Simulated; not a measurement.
## La2InNi2: which magnetic order is lowest

Wanted: the moments of La2InNi2 and the energy of each order that was tried.

Method: PBE; plane-wave spin-polarised DFT, collinear, PAW, self-consistent single point; PAW set soft_1.

**1. The structure**

It takes space group P4/mbm (No. 127, tetragonal). The conventional cell has a = 7.586 Å, b = 7.586 Å, c = 3.851 Å, α = 90.00°, β = 90.00°, γ = 90.00°. Nearest to La lie 6 Ni at 2.92 to 2.98 Å. Nearest to In lie 4 Ni at 3.02 Å. Nearest to Ni lie 1 Ni at 2.57 Å and 6 La at 2.92 to 2.98 Å and 2 In at 3.02 Å. Farther neighbours are not listed.

**2. Order 1, typed as ferro ++++**

The density is converged from the given moments; the state reached depends on that start.

All moments start parallel, the simplest order.

File input.yaml:

```yaml
crystal:
  lattice:
    - [7.58619716, 0.0, 0.0]
    - [0.0, 7.58619716, 0.0]
    - [0.0, 0.0, 3.85114637]
  atoms:
    - { symbol: La, position: [0.17541682, 0.67541682, 0.5] }
    - { symbol: La, position: [0.82458318, 0.32458318, 0.5] }
    - { symbol: La, position: [0.32458318, 0.17541682, 0.5] }
    - { symbol: La, position: [0.67541682, 0.82458318, 0.5] }
    - { symbol: In, position: [0.5, 0.5, 0.0] }
    - { symbol: In, position: [0.0, 0.0, 0.0] }
    - { symbol: Ni, position: [0.61998069, 0.11998069, 0.0], spin: 1.0 }
    - { symbol: Ni, position: [0.38001931, 0.88001931, 0.0], spin: 1.0 }
    - { symbol: Ni, position: [0.88001931, 0.61998069, 0.0], spin: 1.0 }
    - { symbol: Ni, position: [0.11998069, 0.38001931, 0.0], spin: 1.0 }
magnetization:
  spin_polarized: true
kpoints:
  mp_grid: { grid: [4, 4, 8] }
hamiltonian:
  xc: pbe
  pseudopotentials: { kind: paw, paw: { folder: soft_1 } }
scf:
  occupations: { method: fermi_dirac, width: 0.05 }
  lower_state_search: "off"
checkpoint:
  write: ground.run
  compress: false
  write_wavefunctions: false
  write_every: 100000
```

Started as:

```console
$ dft run input.yaml --threads 4 --pin off --max-ram 15360MiB --backend cpu --events-out ev --progress --plain --runs-dir out
```

Numbers of over 12 decimals in the logs are rounded to 6 here.

Log:

```text
Engine: dft, aarch64-unknown-linux-gnu
Pseudopotentials: kind: paw
Pseudopotential: La, paw, valence charge 11, recommended cutoff 420 eV (normal), soft_1/La.paw
Pseudopotential: In, paw, valence charge 13, recommended cutoff 420 eV (normal), soft_1/In.paw
Pseudopotential: Ni, paw, valence charge 18, recommended cutoff 420 eV (normal), soft_1/Ni.paw
Functional definition: PBE
  parameter kappa = 0.804
  parameter beta = 0.066725
  exchange = pbe_x(kappa = kappa, mu = beta*pi^2/3)
  correlation = pbe_c(beta = beta)
Crystal: 10 atoms, lattice volume = 221.635 Å³
Basis set: ecut = 420 eV, 4333 PW (Γ)
Bands: 88, of which v1, the nominal top of the filled ones, is band 71 counted from 1 (70 counted from 0)
Symmetry: 16 space group operations
Space group: P4/mbm (ITA 127), of the structure as read, at distance tolerance 6.1e-5 Å
Magnetic group: BNS 127.387 (UNI 1047), of the structure as read, at distance tolerance 6.1e-5 Å
k-points: 30 of 128
Non-local potential: La, projectors of the file, l = 0: 3, l = 1: 2, l = 2: 2, l = 3: 3
Non-local potential: In, projectors of the file, l = 0: 2, l = 1: 2, l = 2: 2, l = 3: 1
Non-local potential: Ni, projectors of the file, l = 0: 3, l = 1: 2, l = 2: 3, l = 3: 1
PAW form: soft (Blöchl's): semilocal exchange-correlation on the pseudo side does not see the compensation charge
PAW one-centre angular grid: La, 590 points (default); XC on 64 Gauss nodes
PAW one-centre angular grid: In, 590 points (default); XC on 64 Gauss nodes
PAW one-centre angular grid: Ni, 590 points (default); XC on 64 Gauss nodes
Initial density: superposition of atomic densities (chi_scale 0.1, normalization cell, long waves kept (reshape's long-wave potential 0.00 eV rms))
Starting moments: Σ|m| = 4 μB on 4 of 10 sites
Initial wavefunctions: pseudopotential atomic-orbital guess
Functional: x = pbe(κ = 0.804, μ = 0.219515), c = pbe(β = 0.066725)
SCF iter   1: F=—  HF=-59562.069642 eV  |F-HF|=—  |Δ(HF+E_count)|=         —  Δρ=4.98e-2 (↑4.98e-2 ↓4.19e-2)  dr2=7.71e0  dr2_m=3.68e0  M=0.739 μB ∫|m|=1.477 μB  β_m=0.30  ethr=3.10e-3  ⟨swp⟩=7.0  Hψ=23791  notcnv=0  defer=2
preconditioner: auto → Kerker (q_TF=auto, 2.533 Å⁻¹)  [metal: Δε(μ)=0.016 eV  Ē_g=8.924 eV  σ=0.050 eV  W_gap=0.08  n_scr=70 (ndim 8)  ℏωp=25.2 eV  f_vac=0.000  D(μ)=7.53/eV (n_scr^D=66)]
spin=Collinear: Kerker preconditioning applied to the charge; magnetization (m = ρ↑ − ρ↓) channel mixes plain (no charge-response kernel on spin).
SCF iter   2: F=—  HF=-59561.329850 eV  |F-HF|=—  |Δ(HF+E_count)|=   7.40e-1  Δρ=3.98e-2 (↑3.33e-2 ↓3.98e-2)  dr2=5.46e0  dr2_m=2.41e0  M=0.489 μB ∫|m|=1.233 μB  β_m=0.30  ethr=3.10e-3  ⟨swp⟩=2.0  Hψ=6654  notcnv=0  defer=126
SCF iter   3: F=—  HF=-59560.577620 eV  |F-HF|=—  |Δ(HF+E_count)|=   7.52e-1  Δρ=4.31e-2 (↑4.31e-2 ↓7.97e-3)  dr2=2.43e0  dr2_m=1.05e0  M=0.601 μB ∫|m|=1.328 μB  β_m=0.30  ethr=3.10e-3  ⟨swp⟩=3.8  Hψ=8810  notcnv=0  defer=126
SCF iter   4: F=—  HF=-59560.365351 eV  |F-HF|=—  |Δ(HF+E_count)|=   2.12e-1  Δρ=2.56e-2 (↑1.76e-2 ↓2.56e-2)  dr2=2.86e-1  dr2_m=9.15e-1  M=0.364 μB ∫|m|=0.986 μB  β_m=0.30  ethr=1.71e-3  ⟨swp⟩=3.0  Hψ=8589  notcnv=0  defer=304
SCF iter   5: F=—  HF=-59560.320898 eV  |F-HF|=—  |Δ(HF+E_count)|=   4.45e-2  Δρ=1.79e-2 (↑1.79e-2 ↓1.47e-2)  dr2=2.70e-2  dr2_m=5.41e-1  M=0.321 μB ∫|m|=0.887 μB  β_m=0.30  ethr=2.02e-4  ⟨swp⟩=3.4  Hψ=8785  notcnv=0  defer=304
SCF iter   6: F=—  HF=-59560.353808 eV  |F-HF|=—  |Δ(HF+E_count)|=   3.29e-2  Δρ=1.50e-2 (↑1.50e-2 ↓1.15e-2)  dr2=2.85e-2  dr2_m=3.56e-1  M=0.259 μB ∫|m|=0.766 μB  β_m=0.30  ethr=1.90e-5  ⟨swp⟩=2.0  Hψ=9593  notcnv=0  defer=304
SCF iter   7: F=—  HF=-59560.378166 eV  |F-HF|=—  |Δ(HF+E_count)|=   2.44e-2  Δρ=1.16e-2 (↑1.16e-2 ↓1.02e-2)  dr2=4.74e-3  dr2_m=2.42e-1  M=0.202 μB ∫|m|=0.654 μB  β_m=0.30  ethr=1.90e-5  ⟨swp⟩=3.0  Hψ=10728  notcnv=0  defer=311
SCF iter   8: F=—  HF=-59560.391496 eV  |F-HF|=—  |Δ(HF+E_count)|=   1.33e-2  Δρ=9.11e-3 (↑9.11e-3 ↓8.95e-3)  dr2=2.53e-4  dr2_m=1.66e-1  M=0.156 μB ∫|m|=0.558 μB  β_m=0.30  ethr=3.34e-6  ⟨swp⟩=2.0  Hψ=6396  notcnv=0  defer=311
Mixer restart at iter 8: flushing history
spin-set hold released at iteration 8 (site moments contracting): the magnetisation degrees of freedom join the quasi-Newton model from the next iteration; the mixer history was flushed
SCF iter   9: F=—  HF=-59560.400837 eV  |F-HF|=—  |Δ(HF+E_count)|=   9.34e-3  Δρ=7.70e-3 (↑7.23e-3 ↓7.70e-3)  dr2=4.09e-4  dr2_m=1.13e-1  M=0.121 μB ∫|m|=0.477 μB  β_m=0.46  ethr=1.78e-7  ⟨swp⟩=2.5  Hψ=9807  notcnv=0  defer=311
SCF iter  10: F=—  HF=-59560.425465 eV  |F-HF|=—  |Δ(HF+E_count)|=   2.46e-2  Δρ=5.76e-3 (↑5.76e-3 ↓1.28e-3)  dr2=7.92e-2  dr2_m=1.03e-2  M=0.023 μB ∫|m|=0.195 μB  β_m=0.41  ethr=1.78e-7  ⟨swp⟩=3.0  Hψ=12875  notcnv=0  defer=311
SCF iter  11: F=—  HF=-59560.421397 eV  |F-HF|=—  |Δ(HF+E_count)|=   4.07e-3  Δρ=5.56e-4 (↑4.19e-4 ↓5.56e-4)  dr2=1.41e-3  dr2_m=1.53e-4  M=-0.028 μB ∫|m|=0.074 μB  β_m=0.51  ethr=1.78e-7  ⟨swp⟩=3.4  Hψ=11828  notcnv=0  defer=311
SCF iter  12: F=—  HF=-59560.421568 eV  |F-HF|=—  |Δ(HF+E_count)|=   1.71e-4  Δρ=2.83e-4 (↑1.69e-4 ↓2.83e-4)  dr2=1.70e-4  dr2_m=7.28e-5  M=-0.018 μB ∫|m|=0.053 μB  β_m=0.69  ethr=1.78e-7  ⟨swp⟩=2.0  Hψ=7151  notcnv=0  defer=309
SCF iter  13: F=—  HF=-59560.421839 eV  |F-HF|=—  |Δ(HF+E_count)|=   2.72e-4  Δρ=3.63e-4 (↑3.63e-4 ↓2.60e-4)  dr2=6.29e-4  dr2_m=1.11e-5  M=-0.007 μB ∫|m|=0.021 μB  β_m=0.85  ethr=1.20e-7  ⟨swp⟩=2.0  Hψ=8519  notcnv=0  defer=309  recentre
SCF iter  14: F=—  HF=-59560.421806 eV  |F-HF|=—  |Δ(HF+E_count)|=   3.36e-5  Δρ=1.55e-4 (↑8.08e-5 ↓1.55e-4)  dr2=7.94e-5  dr2_m=1.14e-5  M=-0.007 μB ∫|m|=0.021 μB  β_m=0.92  ethr=1.20e-7  ⟨swp⟩=2.0  Hψ=6550  notcnv=0  defer=309
SCF iter  15: F=—  HF=-59560.421851 eV  |F-HF|=—  |Δ(HF+E_count)|=   4.52e-5  Δρ=3.46e-5 (↑1.52e-5 ↓3.46e-5)  dr2=3.46e-6  dr2_m=5.99e-7  M=-0.002 μB ∫|m|=0.005 μB  β_m=0.96  ethr=5.59e-8  ⟨swp⟩=2.0  Hψ=7073  notcnv=0  defer=317
iter 16 did not close the SCF: its close was put off for a magnetic moment that had not settled (scf_convergence_deferred on its scf_iter line)
SCF iter  16: F=-59560.421853 eV  HF=-59560.421853 eV  |F-HF|=3.09e-8  |Δ(HF+E_count)|=   1.66e-6  Δρ=4.01e-6 (↑1.79e-6 ↓4.01e-6)  dr2=4.35e-8  dr2_m=6.98e-9  M=-0.000 μB ∫|m|=0.001 μB  β_m=0.87  ethr=7.04e-11  ⟨swp⟩=3.1  Hψ=19300  notcnv=0
SCF iter  17: F=-59560.421853 eV  HF=-59560.421853 eV  |F-HF|=9.46e-11  |Δ(HF+E_count)|=   1.97e-8  Δρ=2.92e-7 (↑1.85e-7 ↓2.92e-7)  dr2=8.60e-11  dr2_m=8.52e-11  M=-0.000 μB ∫|m|=0.000 μB  ethr=3.06e-11  ⟨swp⟩=1.8  Hψ=13539  notcnv=0
WARN: the starting moments were not kept: the SCF closed with an absolute magnetisation of 4.8e-5 μB, where they sum to 4 μB in size (4 sites). That is at most 0.1 of that sum. Measured as dr2_m measures the in/out step, that magnetisation stands 1.4e-10 eV from none, at or under the dr2_threshold of 1.0e-7 eV: it is no larger than a step whose dr2_m would equal this threshold. The system may hold no moment; this SCF [...]
SCF 1 converged in 17 iterations: F = -59560.421853 eV  dr2 = 8.60e-11
  greatest PAW one-centre occupation: 1.001 electrons in one spin orbital (limit 2), on the Ni atom at site 9 (counted from 0), in its partial waves of l = 1
SCF converged after 17 iterations
Magnetization: -0.0000 μB (71.0000 up, 71.0000 down)
Absolute magnetization: 0.0000 μB (∫|ρ↑−ρ↓|, with the PAW one-centre terms)
Spin contamination: 0.0000 ħ² per cell (⟨S²⟩ above its minimum at these occupations)
Per-site moments (μB) at R_I (Å): [(-1.9661560836800145e-6, 1.204486), (-1.966156083595742e-6, 1.204486), (-1.966156083686489e-6, 1.204486), (-1.9661560834399345e-6, 1.204486), (7.542772752749286e-7, 1.247059), (7.542772751481408e-7, 1.247059), (2.899061592939593e-6, 1.061951), (2.8990615924285452e-6, 1.061951), (2.8990615929712634e-6, 1.061951), (2.8990615925007374e-6, 1.061951)]
Free energy (F): -59560.421853 eV
Harris-Foulkes:  -59560.421853 eV  (|F-HF|=9.46e-11)
Internal energy: -59560.363398 eV  (E = F + TS)
E sigma→0 (E₀):  -59560.392625 eV
Entropy (-TS):   -0.058455 eV (-5.845 meV/atom)
Fermi energy:    13.294896 eV
--- Per-component energies (eV) ---
  E_band       = -1488.513829
  E_kinetic    = 2557.514637
  E_local      = -19383.598422  (includes V_loc(G=0)·N_el)
  E_nonlocal   = 543.797776
  E_hartree    = 9709.642038
  E_xc         = -1311.203915
  E_vxc        = -1344.397595  (∫ρ·V_xc dr)
  E_paw        = -36731.795306  (= ΣΔE_a)
  E_vpaw       = -3281.117196  (= ΣTr[D̂ρ^β])
  E_aug_tail   = 0.003937  (compensation charges beyond the density's cutoff)
  E_ewald      = -14944.724142
  E_smearing   = -0.058455  (= −TS)
  E_closure    = 0.000000  (closes the sum)
  Σ components = -59560.421853   (vs F -59560.421853, Δ=0.00e0)
```

Wall time 46 s (4 threads of Arm Neoverse V1, shared host); peak memory 1.4 GiB; 2.9 min of CPU time.

The site moment vanishes on all atoms.

The run ends non-magnetic by the rule used here (no moment over 0.15 μB; the largest is 0.000).

**3. Order 2, typed as antiferro ++−−**

Opposed moments come next; the k mesh has the same density, so that energies compare.

input.yaml: that of step 2 with these lines changed.

```diff
@@ -14,4 +14,4 @@
     - { symbol: Ni, position: [0.38001931, 0.88001931, 0.0], spin: 1.0 }
-    - { symbol: Ni, position: [0.88001931, 0.61998069, 0.0], spin: 1.0 }
-    - { symbol: Ni, position: [0.11998069, 0.38001931, 0.0], spin: 1.0 }
+    - { symbol: Ni, position: [0.88001931, 0.61998069, 0.0], spin: -1.0 }
+    - { symbol: Ni, position: [0.11998069, 0.38001931, 0.0], spin: -1.0 }
 magnetization:
```

Log:

```text
[...]
Crystal: 10 atoms, lattice volume = 221.635 Å³
Basis set: ecut = 420 eV, 4333 PW (Γ)
Bands: 88, of which v1, the nominal top of the filled ones, is band 71 counted from 1 (70 counted from 0)
Symmetry: 8 space group operations
[...]
k-points: 35 of 128
[...]
Starting moments: Σ|m| = 4 μB on 4 of 10 sites
Starting magnetic order: altermagnet, d-wave, planar spin-momentum locking; spin-degenerate planes through Γ normal to [0 1 0], [1 0 0] of the run's lattice
[...]
SCF iter   1: F=—  HF=-59562.086867 eV  |F-HF|=—  |Δ(HF+E_count)|=         —  Δρ=4.50e-2 (↑4.50e-2 ↓4.50e-2)  dr2=7.69e0  dr2_m=3.49e0  M=0.000 μB ∫|m|=1.411 μB  β_m=0.30  ethr=3.10e-3  ⟨swp⟩=7.0  Hψ=27690  notcnv=0  defer=10
[...]
SCF iter  20: F=-59560.421853 eV  HF=-59560.421853 eV  |F-HF|=1.85e-9  |Δ(HF+E_count)|=  8.66e-10  Δρ=5.95e-7 (↑5.95e-7 ↓4.51e-7)  dr2=1.84e-9  dr2_m=4.35e-11  M=0.000 μB ∫|m|=0.000 μB  ethr=1.05e-11  ⟨swp⟩=1.7  Hψ=14341  notcnv=0
[...]
SCF 1 converged in 20 iterations: F = -59560.421853 eV  dr2 = 1.84e-9
[...]
SCF converged after 20 iterations
Magnetization: 0.0000 μB (71.0000 up, 71.0000 down)
Absolute magnetization: 0.0000 μB (∫|ρ↑−ρ↓|, with the PAW one-centre terms)
[...]
Per-site moments (μB) at R_I (Å): [(7.462160824331817e-7, 1.204486), (7.462160822182703e-7, 1.204486), (-6.147507685117861e-7, 1.204486), (-6.147507686456464e-7, 1.204486), (-5.970747840949167e-9, 1.247059), (-5.970747438938998e-9, 1.247059), (2.3391181276974435e-6, 1.061951), (2.3391181278396083e-6, 1.061951), (-2.718051472127781e-6, 1.061951), (-2.7180514723296076e-6, 1.061951)]
Free energy (F): -59560.421853 eV
[...]
Internal energy: -59560.363398 eV  (E = F + TS)
E sigma→0 (E₀):  -59560.392625 eV
Entropy (-TS):   -0.058455 eV (-5.845 meV/atom)
Fermi energy:    13.294897 eV
[...]
```

Run time: 61 s. Hardware: 4 threads; peak memory 1.4 GiB.

The site moment vanishes on all atoms.

The run ends non-magnetic by the rule used here (no moment over 0.15 μB; the largest is 0.000).

**4. Start 3: antiferro +−+−**

The density is converged from the given moments; the state reached depends on that start.

input.yaml: that of step 3 with these lines changed.

```diff
@@ -13,4 +13,4 @@
     - { symbol: Ni, position: [0.61998069, 0.11998069, 0.0], spin: 1.0 }
-    - { symbol: Ni, position: [0.38001931, 0.88001931, 0.0], spin: 1.0 }
-    - { symbol: Ni, position: [0.88001931, 0.61998069, 0.0], spin: -1.0 }
+    - { symbol: Ni, position: [0.38001931, 0.88001931, 0.0], spin: -1.0 }
+    - { symbol: Ni, position: [0.88001931, 0.61998069, 0.0], spin: 1.0 }
     - { symbol: Ni, position: [0.11998069, 0.38001931, 0.0], spin: -1.0 }
```

Log:

```text
[...]
Crystal: 10 atoms, lattice volume = 221.635 Å³
Basis set: ecut = 420 eV, 4333 PW (Γ)
Bands: 88, of which v1, the nominal top of the filled ones, is band 71 counted from 1 (70 counted from 0)
Symmetry: 4 space group operations
[...]
k-points: 45 of 128 (time reversal used)
[...]
Starting moments: Σ|m| = 4 μB on 4 of 10 sites
[...]
Free energy (F): -59560.421853 eV
[...]
Internal energy: -59560.363398 eV  (E = F + TS)
E sigma→0 (E₀):  -59560.392625 eV
Entropy (-TS):   -0.058455 eV (-5.846 meV/atom)
Fermi energy:    13.294897 eV
[...]
[key lines of the parts left out:]
SCF converged after 19 iterations
Magnetization: -0.0000 μB (71.0000 up, 71.0000 down)
```

Wall time 90 s (4 threads); peak memory 1.5 GiB; 6 min of CPU time.

The site moment vanishes on all atoms.

The run ends non-magnetic by the rule used here (no moment over 0.15 μB; the largest is 0.000).

**5. Run 4 (ferri +++−)**

input.yaml: that of step 4 with these lines changed.

```diff
@@ -13,3 +13,3 @@
     - { symbol: Ni, position: [0.61998069, 0.11998069, 0.0], spin: 1.0 }
-    - { symbol: Ni, position: [0.38001931, 0.88001931, 0.0], spin: -1.0 }
+    - { symbol: Ni, position: [0.38001931, 0.88001931, 0.0], spin: 1.0 }
     - { symbol: Ni, position: [0.88001931, 0.61998069, 0.0], spin: 1.0 }
```

Log:

```text
[...]
Crystal: 10 atoms, lattice volume = 221.635 Å³
Basis set: ecut = 420 eV, 4333 PW (Γ)
Bands: 88, of which v1, the nominal top of the filled ones, is band 71 counted from 1 (70 counted from 0)
[... 1 set-up line as in the run before ...]
[...]
k-points: 35 of 128 (time reversal used)
[...]
Starting moments: Σ|m| = 4 μB on 4 of 10 sites
[...]
Free energy (F): -59560.421853 eV
[...]
Internal energy: -59560.363398 eV  (E = F + TS)
E sigma→0 (E₀):  -59560.392625 eV
Entropy (-TS):   -0.058455 eV (-5.845 meV/atom)
Fermi energy:    13.294896 eV
[...]
[key lines of the parts left out:]
SCF converged after 23 iterations
Magnetization: -0.0000 μB (71.0000 up, 71.0000 down)
```

The job ended after 90 s (4 threads; peak memory 1.3 GiB).

The run ends non-magnetic by the rule used here (no moment over 0.15 μB; the largest is 0.000).

**6. Summary of results**

```
lowest state found        : non-magnetic
starts that kept a moment : 0 of 4
```

In words: None of the 4 starts keeps a moment, so these runs find no magnetism at this level; orders in larger cells may still exist. The runs' energies spread over under 0.001 meV an atom.

Caveats: Only free energies at a smearing of 0.05 eV are compared; with states at the Fermi level the differences shift at zero width. Only 1 distinct collinear end states were compared; further patterns, canted and longer-period orders are not in the ranking. The cell is a computed entry of a database, at its computed volume; whether it is the phase that this substance takes at low temperature was not checked, so the results belong to this structure alone. The program's own search for lower states was off in the run that this rests on.

[Logs and program files are shortened in this print: banners, set-up blocks, solver, clock and traceback lines can be left out without a mark of their own.]

[Logs are printed without paths, hosts, clocks, repeated set-up lines and the standing remarks that a program may print on its own settings, such as how far it seeks lower states.]

[Hosts, paths, dates, database ids (printed as entryN), source tags and the programs' standing remarks are cut or masked in the printed files.]

[Where a cell is said to come from a database of computed structures, the database is the Materials Project.]
